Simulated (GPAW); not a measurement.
# ZnO (zincite): what the settings do to the optical spectrum

Aim: to see which settings the spectrum of ZnO (zincite) depends on, and what each costs.

Method: DFT, PBE, plane-wave PAW (GPAW data sets), scalar-relativistic, RPA, optical limit, in GPAW 26.7.0.

**1. The structure**

The structure is hexagonal, space group P6_3mc (No. 186). Conventional cell: a = 3.249 Å, b = 3.249 Å, c = 5.206 Å, α = 90.00°, β = 90.00°, γ = 120.00°. Zn has 4 O at 1.97 to 1.98 Å nearest. Nearest to O lie 4 Zn at 1.97 to 1.98 Å. Farther neighbours and most contacts between anions are not listed.

**2. Ground state**

First the ground state: is it a metal or has it a gap?

This step: DFT, PBE, plane-wave PAW (GPAW data sets), scalar-relativistic, ground state (GPAW 26.7.0).

Input file gs.py:

```python
from ase import Atoms
from ase.dft.bandgap import bandgap
from gpaw import GPAW, PW, FermiDirac

atoms = Atoms(['Zn', 'Zn', 'O', 'O'],
              cell=[[3.249308000000, 0.000000000000, 0.000000000000],
                    [-1.624654000000, 2.813983272700, 0.000000000000],
                    [0.000000000000, 0.000000000000, 5.205709000000]],
              scaled_positions=[[0.666666666700, 0.333333333300, 0.000000000000],
                                [0.333333333300, 0.666666666700, 0.500000000000],
                                [0.333333333300, 0.666666666700, 0.879010000000],
                                [0.666666666700, 0.333333333300, 0.379010000000]],
              pbc=[True, True, True])
atoms.calc = GPAW(mode=PW(550), xc='PBE', kpts={'size': (9, 9, 5), 'gamma': True},
                  occupations=FermiDirac(0.05), maxiter=150, txt='gs.txt')
print('energy (eV)', atoms.get_potential_energy())
print('Fermi level (eV)', atoms.calc.get_fermi_level())
print('valence electrons', atoms.calc.get_number_of_electrons())
print('gap (eV)', bandgap(atoms.calc, output=None)[0])
print('direct gap (eV)', bandgap(atoms.calc, direct=True, output=None)[0])
atoms.calc.write('gs.gpw')
```

Started as:

```bash
> OMP_NUM_THREADS=1 python gs.py
```

Numbers of over 12 decimals in the logs are rounded to 6 here.

Log:

```text
__  _  _
 | _ |_)|_||  |
 |__||  | ||/\| - 26.7.0

Versions:
  Python: 3.12.14
  ASE:    3.29.0
  Numpy:  2.5.5
  Scipy:  1.18.1
  Libxc:  7.0.0

Input parameters:
  mode=PW(ecut=550.0),
  kpts=MonkhorstPack(size=(9, 9, 5), gamma=True),
  maxiter=150,
  occupations=Occupations(name='fermi-dirac', width=0.05, fixmagmom=False),
  xc=XC(name='PBE')

Diagonalizing LCAO Hamiltonian
Converting LCAO to pw mode

        O

[...]
|         10 |        -0.364 |     2.000 |
|         11 |        -0.364 |     2.000 |
[...]
|         24 |        18.040 |     0.000 |
|         25 |        18.040 |     0.000 |

Gap: 0.784 eV
Transition (v -> c):
  (s=0, k=0, n=17, [0.00, 0.00, 0.00]) -> (s=0, k=0, n=18, [0.00, 0.00, 0.00])
No difference between direct/indirect transitions

--- standard output ---
energy (eV) -18.093479
Fermi level (eV) 4.351740
valence electrons 36.0
gap (eV) 0.783747
direct gap (eV) 0.783747
[key lines of the parts left out:]
Converged in 10 steps
Free energy:     -18.093481
dipole moment: (-0.000000, 0.000001, -8.242907)  # |e|*Ang
```

It took 35 s on 1 thread of Arm Neoverse V2, shared host; peak memory 0.18 GiB.

Numbers from this step:

| Quantity | Value |
| --- | --- |
| energy | -18.09 eV |
| Fermi energy | 4.352 eV |
| gap on the k-mesh | 0.7837 eV |
| direct gap on the mesh | 0.7837 eV |
| electrons | 36 |

There is a gap, 0.78 eV on this mesh (points off the mesh can give less), so no carriers' term is needed.

**3. Bands for the response**

The response needs many more empty bands than the density does.

This step: DFT, PBE, plane-wave PAW (GPAW data sets), scalar-relativistic, bands at fixed density (GPAW 26.7.0).

Input file nscf.py:

```python
from ase.dft.bandgap import bandgap
from gpaw import GPAW, FermiDirac

calc = GPAW('gs.gpw').fixed_density(kpts={'size': (12, 12, 7), 'gamma': True}, nbands=52, convergence={'bands': 46},
                                    occupations=FermiDirac(0.001), txt='nscf.txt')
print('gap (eV)', bandgap(calc, output=None)[0])
print('direct gap (eV)', bandgap(calc, direct=True, output=None)[0])
print('top band over the Fermi level (eV)', min(calc.get_eigenvalues(kpt=k)[45] for k in range(len(calc.get_ibz_k_points()))) - calc.get_fermi_level())
calc.write('full.gpw', mode='all')
```

Started as:

```bash
> OMP_NUM_THREADS=1 python nscf.py
```

Log:

```text
Diagonalizing LCAO Hamiltonian
Converting LCAO to pw mode
convergence criteria:
- Maximum integral of absolute [eigenst]ate change: 4e-08 eV^2 / valence electron
maximum number of iterations: 150

SCF iterations
|iter     |      energy | eigst |  dens |
|iter:   1||             | +3.72 |       |
|iter:   2||             | +2.60 |       |
|iter:   3||             | +1.96 |       |
[...]
|iter:  15||             | -6.63 |       |
|iter:  16||             | -7.25 |       |
|iter:  17||             | -7.89c|       |
SCF steps: 17
  __  _  _
 | _ |_)|_||  |
 |__||  | ||/\| - 26.7.0

Versions:
  Python: 3.12.14
  ASE:    3.29.0
  Numpy:  2.5.5
  Scipy:  1.18.1
  Libxc:  7.0.0

Input parameters:
  mode=PW(ecut=550.0),
  convergence={'bands': 46},
  gpts=array([18, 18, 30]),
  kpts=MonkhorstPack(size=(12, 12, 7), gamma=True),
  maxiter=150,
  nbands=52,
  occupations=Occupations(name='fermi-dirac', width=0.001, fixmagmom=False),
  parallel={},
  xc=XC(name='PBE')

--- standard output ---
gap (eV) 0.783747
direct gap (eV) 0.783747
top band over the Fermi level (eV) 33.418949
```

It took 3.6 min on 1 thread; peak memory 0.32 GiB.

**4. Dielectric function, RPA**

Local fields let the induced charge screen the field inside the cell, which as a rule lowers ε, most along directions where the density is uneven.

This step: DFT, PBE, plane-wave PAW (GPAW data sets), scalar-relativistic, RPA, optical limit (GPAW 26.7.0).

Input file df.py:

```python
from gpaw.response.df import DielectricFunction

df = DielectricFunction('full.gpw', frequencies={'type': 'nonlinear', 'domega0': 0.03, 'omega2': 8},
                        ecut=70,
                        eta=0.12,
                        nbands=46,
                        txt='df.txt')
for direction in ['x', 'z']:
    df.get_dielectric_function(xc='RPA', direction=direction, filename=f'df_{direction}.csv')
```

Started as:

```bash
> OMP_NUM_THREADS=1 python df.py
```

Log:

```text
Using integrator: PointIntegrator
NonLinearFrequencyDescriptor(from 0.000 to 57.067 eV, 482 points)
Nonperiodic BCs:  [False False False]
Using integrator: PointIntegrator
NonLinearFrequencyDescriptor(from 0.000 to 57.067 eV, 482 points)
Nonperiodic BCs:  [False False False]

Calculating chi0 body with:
    Ground state adapter containing:
    Number of spins: 1
    Number of kpoints: 1008
    Number of irreducible kpoints: 112
    Number of completely occupied states: 18
    Number of partially occupied states: 18

    Linear response parametrization:
    q_c: [0.0, 0.0, 0.0]
[...]
Calculating chi0 optical extensions with:
    Ground state adapter containing:
    Number of spins: 1
    Number of kpoints: 1008
    Number of irreducible kpoints: 112
    Number of completely occupied states: 18
    Number of partially occupied states: 18

    Linear response parametrization:
    Number of frequency points: 482
    Planewave cutoff: 70.0
    Number of bands: 46
    Number of planewaves: 67
    Broadening (eta): 0.12
Integrating chi0 head and wings.

Symmetries of q_c:
    Direct symmetries (Uq -> q): 6
    Indirect symmetries (TUq -> q): 6
In total 12 allowed symmetries.

112 groups of equivalent kpoints. 88.888889% reduction.

Integral kind: spectral function wings
```

Elapsed: 28 s, on 1 thread; peak memory 0.34 GiB.

Read-outs, printed or worked out from the files:

* electronic dielectric constant ε∞, mean over x, y and z (by symmetry where fewer were run): 5.33

The Im ε has structure finer than the step of the table below, so its rows give means over 0.5 eV, whole bins alone (the curve runs from 0 to 14.0 eV). Peaks (eV: height): E ∥ x 1.38: 2.43, 1.80: 2.47, 2.66: 2.28, 6.02: 2.69, 7.21: 2.79, 10.31: 4.16, 11.94: 3.29; E ∥ z 1.49: 2.85, 5.92: 3.29, 6.93: 3.47, 8.09: 2.76, 10.74: 3.43, 12.18: 4.13, 13.69: 4.00.

Sum at mesh points, not converged in k; values under the direct gap are tails of Lorentzian lines. Table of Im ε by photon energy; means over each step:

```
photon energy (eV)  E ∥ x  E ∥ z
               0.5  0.541  0.327
               1.0   1.12   1.09
               1.5   1.82   1.88
               2.0   1.54   1.58
               2.5   1.96   2.08
               3.0   1.15   1.24
               3.5   1.82   2.05
               4.0   1.33   1.40
               4.5   1.64   1.80
               5.0   1.72   1.75
               5.5   1.59   1.44
               6.0   2.52   2.65
               6.5   2.39   2.46
               7.0   2.69   3.09
               7.5   2.24   2.46
               8.0   2.11   2.34
               8.5   1.93   2.23
               9.0   2.18   2.42
               9.5   2.70   2.34
              10.0   3.58   2.04
              10.5   3.89   2.87
              11.0   3.69   3.00
              11.5   2.98   2.98
              12.0   3.17   3.64
              12.5   2.96   3.87
              13.0   2.89   3.66
              13.5   2.85   3.52
```

**5. Scissors of 0.25 eV**

The gap is opened by hand; the transitions move up and the static response falls.

Edit df.py of step 4 so:

```diff
@@ -6,2 +6,3 @@
                         nbands=46,
+                        eshift=0.25,
                         txt='df.txt')
```

Started as:

```bash
> OMP_NUM_THREADS=1 python df.py
```

Log:

```text
Using integrator: PointIntegrator
NonLinearFrequencyDescriptor(from 0.000 to 57.067 eV, 482 points)
Nonperiodic BCs:  [False False False]
Using integrator: PointIntegrator
NonLinearFrequencyDescriptor(from 0.000 to 57.067 eV, 482 points)
Nonperiodic BCs:  [False False False]

Calculating chi0 body with:
    Ground state adapter containing:
    Number of spins: 1
    Number of kpoints: 1008
    Number of irreducible kpoints: 112
    Number of completely occupied states: 18
    Number of partially occupied states: 18

    Linear response parametrization:
    q_c: [0.0, 0.0, 0.0]
[...]
Calculating chi0 optical extensions with:
    Ground state adapter containing:
    Number of spins: 1
    Number of kpoints: 1008
    Number of irreducible kpoints: 112
    Number of completely occupied states: 18
    Number of partially occupied states: 18

    Linear response parametrization:
    Number of frequency points: 482
    Planewave cutoff: 70.0
    Number of bands: 46
    Number of planewaves: 67
    Broadening (eta): 0.12
Integrating chi0 head and wings.

Symmetries of q_c:
    Direct symmetries (Uq -> q): 6
    Indirect symmetries (TUq -> q): 6
In total 12 allowed symmetries.

112 groups of equivalent kpoints. 88.888889% reduction.

Integral kind: spectral function wings
```

The job ended after 28 s (1 thread; peak memory 0.34 GiB).

Read-outs, printed or worked out from the files:

* electronic dielectric constant ε∞, mean over x, y and z (by symmetry where fewer were run): 4.991

The Im ε, E ∥ x has structure finer than the step of the table below, so its rows give means over 0.25 eV, whole bins alone (the curve runs from 0 to 14.0 eV). Peaks (eV: height): base run 1.382: 2.43, 1.804: 2.47, 2.663: 2.28, 6.021: 2.69, 7.210: 2.79, 10.306: 4.16, 11.944: 3.29; scissors of 0.25 eV 1.043: 1.98, 1.626: 2.44, 2.058: 2.47, 2.898: 2.28, 3.721: 2.00, 7.438: 2.80, 10.591: 4.15.

The runs together, line E ∥ x. The Im ε, E ∥ x by photon energy; means over each step:

```
photon energy (eV)  base run  scissors of 0.25 eV
              0.25    0.0980               0.0463
              0.50     0.381                0.125
              0.75      1.53                0.400
              1.00     0.851                 1.54
              1.25      1.49                0.866
              1.50      1.76                 1.50
              1.75      2.04                 1.76
              2.00      1.28                 2.05
              2.25      1.40                 1.29
              2.50      2.09                 1.40
              2.75      1.77                 2.10
              3.00     0.911                 1.76
              3.25      1.60                0.914
              3.50      1.93                 1.61
              3.75      1.49                 1.93
              4.00      1.27                 1.50
              4.25      1.46                 1.27
              4.50      1.65                 1.46
              4.75      1.68                 1.65
              5.00      1.75                 1.68
              5.25      1.70                 1.76
              5.50      1.48                 1.70
              5.75      2.06                 1.48
              6.00      2.64                 2.06
              6.25      2.38                 2.65
              6.50      2.35                 2.38
              6.75      2.59                 2.35
              7.00      2.73                 2.59
              7.25      2.66                 2.73
              7.50      2.19                 2.66
              7.75      2.09                 2.19
              8.00      2.21                 2.09
              8.25      1.85                 2.21
              8.50      1.99                 1.85
              8.75      2.01                 1.99
              9.00      2.17                 2.01
              9.25      2.38                 2.17
              9.50      2.67                 2.38
              9.75      3.07                 2.68
             10.00      3.57                 3.07
             10.25      4.06                 3.57
             10.50      3.84                 4.06
             10.75      3.85                 3.85
             11.00      3.72                 3.85
             11.25      3.27                 3.72
             11.50      2.91                 3.27
             11.75      3.06                 2.91
             12.00      3.22                 3.06
             12.25      3.00                 3.21
             12.50      2.93                 3.01
             12.75      3.01                 2.93
             13.00      2.90                 3.01
             13.25      2.76                 2.90
             13.50      2.81                 2.76
             13.75      3.06                 2.81
```

ε∞ goes from 5.33 to 4.99, at about the same cost with the bands' step included (this step alone took 28 s, against 28 s).

**6. Scissors of 0.5 eV**

Edit df.py of step 5 so:

```diff
@@ -6,3 +6,3 @@
                         nbands=46,
-                        eshift=0.25,
+                        eshift=0.5,
                         txt='df.txt')
```

Started as:

```bash
> OMP_NUM_THREADS=1 python df.py
```

Log:

```text
Using integrator: PointIntegrator
NonLinearFrequencyDescriptor(from 0.000 to 57.067 eV, 482 points)
Nonperiodic BCs:  [False False False]
Using integrator: PointIntegrator
NonLinearFrequencyDescriptor(from 0.000 to 57.067 eV, 482 points)
Nonperiodic BCs:  [False False False]

Calculating chi0 body with:
    Ground state adapter containing:
    Number of spins: 1
    Number of kpoints: 1008
    Number of irreducible kpoints: 112
    Number of completely occupied states: 18
    Number of partially occupied states: 18

    Linear response parametrization:
    q_c: [0.0, 0.0, 0.0]
[...]
Calculating chi0 optical extensions with:
    Ground state adapter containing:
    Number of spins: 1
    Number of kpoints: 1008
    Number of irreducible kpoints: 112
    Number of completely occupied states: 18
    Number of partially occupied states: 18

    Linear response parametrization:
    Number of frequency points: 482
    Planewave cutoff: 70.0
    Number of bands: 46
    Number of planewaves: 67
    Broadening (eta): 0.12
Integrating chi0 head and wings.

Symmetries of q_c:
    Direct symmetries (Uq -> q): 6
    Indirect symmetries (TUq -> q): 6
In total 12 allowed symmetries.

112 groups of equivalent kpoints. 88.888889% reduction.

Integral kind: spectral function wings
```

Elapsed: 28 s, on 1 thread; peak memory 0.34 GiB.

Numbers from this step:

| Quantity | Value |
| --- | --- |
| electronic dielectric constant ε∞, mean over x, y and z (by symmetry where fewer were run) | 4.732 |

The Im ε, E ∥ x has structure finer than the step of the table below, so its rows give means over 0.25 eV, whole bins alone (the curve runs from 0 to 14.0 eV). Peaks (eV: height): base run 1.382: 2.43, 1.804: 2.47, 2.663: 2.28, 6.021: 2.69, 7.210: 2.79, 10.306: 4.16, 11.944: 3.29; scissors of 0.5 eV 1.876: 2.44, 2.281: 2.48, 3.139: 2.28, 3.980: 2.01, 6.548: 2.70, 7.670: 2.80, 10.808: 4.17.

The runs together, line E ∥ x. Im ε, E ∥ x against photon energy; means over each step:

```
photon energy (eV)  base run  scissors of 0.5 eV
              0.25    0.0980              0.0270
              0.50     0.381              0.0639
              0.75      1.53               0.137
              1.00     0.851               0.410
              1.25      1.49                1.55
              1.50      1.76               0.869
              1.75      2.04                1.51
              2.00      1.28                1.77
              2.25      1.40                2.05
              2.50      2.09                1.29
              2.75      1.77                1.40
              3.00     0.911                2.10
              3.25      1.60                1.77
              3.50      1.93               0.918
              3.75      1.49                1.61
              4.00      1.27                1.93
              4.25      1.46                1.50
              4.50      1.65                1.27
              4.75      1.68                1.47
              5.00      1.75                1.65
              5.25      1.70                1.68
              5.50      1.48                1.76
              5.75      2.06                1.70
              6.00      2.64                1.48
              6.25      2.38                2.07
              6.50      2.35                2.65
              6.75      2.59                2.38
              7.00      2.73                2.36
              7.25      2.66                2.59
              7.50      2.19                2.73
              7.75      2.09                2.66
              8.00      2.21                2.19
              8.25      1.85                2.09
              8.50      1.99                2.21
              8.75      2.01                1.85
              9.00      2.17                1.99
              9.25      2.38                2.01
              9.50      2.67                2.17
              9.75      3.07                2.39
             10.00      3.57                2.68
             10.25      4.06                3.07
             10.50      3.84                3.58
             10.75      3.85                4.07
             11.00      3.72                3.85
             11.25      3.27                3.85
             11.50      2.91                3.72
             11.75      3.06                3.27
             12.00      3.22                2.91
             12.25      3.00                3.06
             12.50      2.93                3.21
             12.75      3.01                3.01
             13.00      2.90                2.93
             13.25      2.76                3.01
             13.50      2.81                2.90
             13.75      3.06                2.76
```

ε∞ goes from 5.33 to 4.73, at about the same cost with the bands' step included (this step alone took 28 s, against 28 s).

(Continued in part 2 of 2.)

[Machine, clock and banner lines and Python warnings are left out of the logs.]

[Logs are printed without paths, hosts, clocks, repeated set-up lines and the standing remarks that a program may print on its own settings, such as how far it seeks lower states.]

[Hosts, paths, dates, database ids (printed as entryN), source tags and the programs' standing remarks are cut or masked in the printed files.]
